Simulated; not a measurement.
# Collinear magnetic orders of NiSe (Sederholmite), part 2 of 2

Does NiSe (Sederholmite) prefer parallel or opposed moments?

Plane-wave spin-polarised DFT; first run at PBEsol with U = 4.8 eV on Ni d; each input names its own settings.

So far, largest site moment (μB): step 3 (start 2: antiferro +−) 1.09; step 4 (start 3: antiferro q=(0,0,1/2) +−+−) 1.10; step 5 (start 4: antiferro q=(0,1/2,0) +−−+) 1.01; step 6 (run 5 (antiferro q=(0,1/2,0) +−+−)) 1.02.

### Step 7. Start 6: antiferro q=(0,1/2,1/2) +−+−

Level of this step: PBEsol with U = 4.8 eV on Ni d; plane-wave spin-polarised DFT, collinear, default PAW files, self-consistent single point.

The shells start from the occupation matrices of the lowest run so far, in the hope that the orders share one orbital state.

This order needs a doubled cell of 8 atoms.

This run holds the same structure in another cell (c 5.356 → 6.488 Å, α 90.0 → 55.6°, β 90.0 → 106.4°).

Contents of input.yaml:

```yaml
crystal:
  lattice:
    - [3.6613, 0.0, 0.0]
    - [-3.6613, 6.3415576218, 0.0]
    - [-1.83065, 3.1707788109, 5.3562]
  atoms:
    - { symbol: Ni, position: [0.0, 0.0, 0.0], spin: 2.0 }
    - { symbol: Ni, position: [0.0, 0.5, 0.0], spin: -2.0 }
    - { symbol: Ni, position: [0.0, 0.75, 0.5], spin: 2.0 }
    - { symbol: Ni, position: [0.0, 0.25, 0.5], spin: -2.0 }
    - { symbol: Se, position: [0.3333333333, 0.2083333333, 0.25] }
    - { symbol: Se, position: [0.3333333333, 0.7083333333, 0.25] }
    - { symbol: Se, position: [0.6666666667, 0.7916666666, 0.75] }
    - { symbol: Se, position: [0.6666666667, 0.2916666666, 0.75] }
magnetization:
  spin_polarized: true
kpoints:
  mp_grid: { grid: [8, 4, 8] }
hamiltonian:
  xc: pbesol
  hubbard:
    occupation_matrices:
      a0_more:
        matrix:
          - [0.983, 0.0, 0.0, 0.0, 0.0]
          - [0.0, 0.9799, 0.0, 0.0, -0.0057]
          - [0.0, 0.0, 0.9799, -0.0057, 0.0]
          - [0.0, 0.0, -0.0057, 0.982, 0.0]
          - [0.0, -0.0057, 0.0, 0.0, 0.982]
      a0_less:
        matrix:
          - [0.9743, 0.0, 0.0, 0.0, 0.0]
          - [0.0, 0.6343, 0.0, 0.0, -0.2577]
          - [0.0, 0.0, 0.6343, -0.2577, 0.0]
          - [0.0, 0.0, -0.2577, 0.7926, 0.0]
          - [0.0, -0.2577, 0.0, 0.0, 0.7926]
      a1_more:
        matrix:
          - [0.983, 0.0, 0.0, 0.0, 0.0]
          - [0.0, 0.9799, 0.0, 0.0, 0.0057]
          - [0.0, 0.0, 0.9799, 0.0057, 0.0]
          - [0.0, 0.0, 0.0057, 0.982, 0.0]
          - [0.0, 0.0057, 0.0, 0.0, 0.982]
      a1_less:
        matrix:
          - [0.9743, 0.0, 0.0, 0.0, 0.0]
          - [0.0, 0.6343, 0.0, 0.0, 0.2577]
          - [0.0, 0.0, 0.6343, 0.2577, 0.0]
          - [0.0, 0.0, 0.2577, 0.7926, 0.0]
          - [0.0, 0.2577, 0.0, 0.0, 0.7926]
    sites:
      - { site: 0, l: d, u_eff: 4.8, starting_ns: [{ spin: up, occupation_matrix: a0_more }, { spin: down, occupation_matrix: a0_less }] }
      - { site: 1, l: d, u_eff: 4.8, starting_ns: [{ spin: up, occupation_matrix: a0_less }, { spin: down, occupation_matrix: a0_more }] }
      - { site: 2, l: d, u_eff: 4.8, starting_ns: [{ spin: up, occupation_matrix: a1_more }, { spin: down, occupation_matrix: a1_less }] }
      - { site: 3, l: d, u_eff: 4.8, starting_ns: [{ spin: up, occupation_matrix: a1_less }, { spin: down, occupation_matrix: a1_more }] }
scf:
  occupations: { method: fermi_dirac, width: 0.1 }
  lower_state_search: "off"
checkpoint:
  write: ground.run
  compress: false
  write_wavefunctions: false
  write_every: 100000
```

Command:

```sh
$ dft run input.yaml --threads 2 --pin off --max-ram 5120MiB --backend cpu --events-out ev --progress --plain --runs-dir out
```

Numbers of over 12 decimals in the logs are rounded to 6 here.

Log:

```text
[...]
Crystal: 8 atoms, lattice volume = 124.362 Å³
Basis set: ecut = 420 eV, 2425 PW (Γ)
Bands: 87, of which v1, the nominal top of the filled ones, is band 68 counted from 1 (67 counted from 0)
Symmetry: 4 space group operations
[...]
k-points: 55 of 256 (time reversal used)
[...]
Starting moments: Σ|m| = 8 μB on 4 of 8 sites
[...]
Free energy (F): -44910.830532 eV
[...]
Internal energy: -44910.738444 eV  (E = F + TS)
E sigma→0 (E₀):  -44910.784488 eV
Entropy (-TS):   -0.092088 eV (-11.511 meV/atom)
Fermi energy:    13.770251 eV
[...]
--- Specified on-site occupations, and those of the state reported ---
  electrons in the specified blocks: 34.9396 specified, 35.0459 found
[...]
Occupation matrices written to <dir>
[key lines of the parts left out:]
SCF converged after 23 iterations
Magnetization: 0.0000 μB (68.0000 up, 68.0000 down)
```

Elapsed: 75 s, on 2 threads of Arm Neoverse V1, shared host; peak memory 1.1 GiB.

The run ends antiferromagnetic, with moments up to 1.03 μB.

### Step 8. The states side by side

Lowest of the starts tried; no proof of the ground state. Ranking, by row:

```csv
typed order,final state,order kept,energy over the lowest (meV an atom),energy (meV a magnetic atom),largest moment (μB),net moment (μB a cell),atoms
antiferro +-,antiferromagnetic,yes,0,0,1.089,0,4
"antiferro q=(0,1/2,0) +-+-",antiferromagnetic,yes,39.53,79.07,1.02,0,8
"antiferro q=(0,0,1/2) +-+-",antiferromagnetic,yes,52.65,105.3,1.105,0,8
"antiferro q=(0,1/2,1/2) +-+-",antiferromagnetic,yes,56.22,112.4,1.033,0,8
"antiferro q=(0,1/2,0) +--+",antiferromagnetic,yes,65.74,131.5,1.012,0,8
```

### Step 9. Check by the couplings

Couplings from a run on the lowest state (constrained moments), the nearest shells, then any above a tenth of the largest J:

```csv
pair,distance (Å),mean J (meV),range within the shell (meV)
Ni–Ni,2.68,-5.47,0
Ni–Ni,3.66,1.33,0
Ni–Ni,4.54,-5.89,0
Ni–Ni,5.36,-0.490,0
Ni–Ni,6.34,-0.131,0
Ni–Ni,6.49,0.620,0
Ni–Ni,6.88,-0.0804,0
Ni–Ni,7.32,-0.250,0
Ni–Ni,8.30,-0.993,3.0
```

With E = −Σ J e·e over ordered pairs, summed pair by pair out to 10.98 Å, the orders cost (meV a magnetic atom):

```csv
typed order,self-consistent,from the couplings
antiferro +-,0.0,0.0
"antiferro q=(0,1/2,0) +-+-",79.1,74.8
"antiferro q=(0,0,1/2) +-+-",105.3,83.6
"antiferro q=(0,1/2,1/2) +-+-",112.4,98.0
"antiferro q=(0,1/2,0) +--+",131.5,99.2
```

### Step 10. Summary of results

| Item | Value |
| --- | --- |
| lowest state found | antiferromagnetic (typed antiferro +−) |
| largest site moment in that state | 1.09 μB |
| net moment a cell in that state | 0 μB |
| next state | antiferromagnetic, 79.1 meV a magnetic atom higher |

Of the runs that finished, the antiferromagnetic state from the start «antiferro +−» lies lowest, with moments up to 1.09 μB, 79 meV a magnetic atom below the next, another antiferromagnetic state. The couplings rank the orders as the self-consistent runs do; the largest miss is 32.3 meV, on an order at 131 meV. Not in the ranking, since the run did not finish: «ferro ++».

Caveats: The k meshes of the cells are not all equivalent, which blurs small differences. Only free energies at a smearing of 0.1 eV are compared; with states at the Fermi level the differences shift at zero width. Only 5 distinct end states were reached, which is no proof of the ground state: further patterns and wavevectors are not in the ranking. The cell is a database entry; whether it is the phase that this substance takes at low temperature was not checked, so the results belong to this structure alone. This state has no gap, for one spin at least. Whether the real crystal is a metal was not checked: correlation or a distortion that this level or cell lacks can open a gap in such compounds, and a U can create order in a metal.

[Logs and program files are shortened in this print: banners, set-up blocks, solver, clock and traceback lines can be left out without a mark of their own.]

[Logs are printed without paths, hosts, clocks, repeated set-up lines and the standing remarks that a program may print on its own settings, such as how far it seeks lower states.]

[Hosts, paths, dates, database ids (printed as entryN), source tags and the programs' standing remarks are cut or masked in the printed files.]

[Where a cell is said to come from a database of computed structures, the database is the Materials Project.]
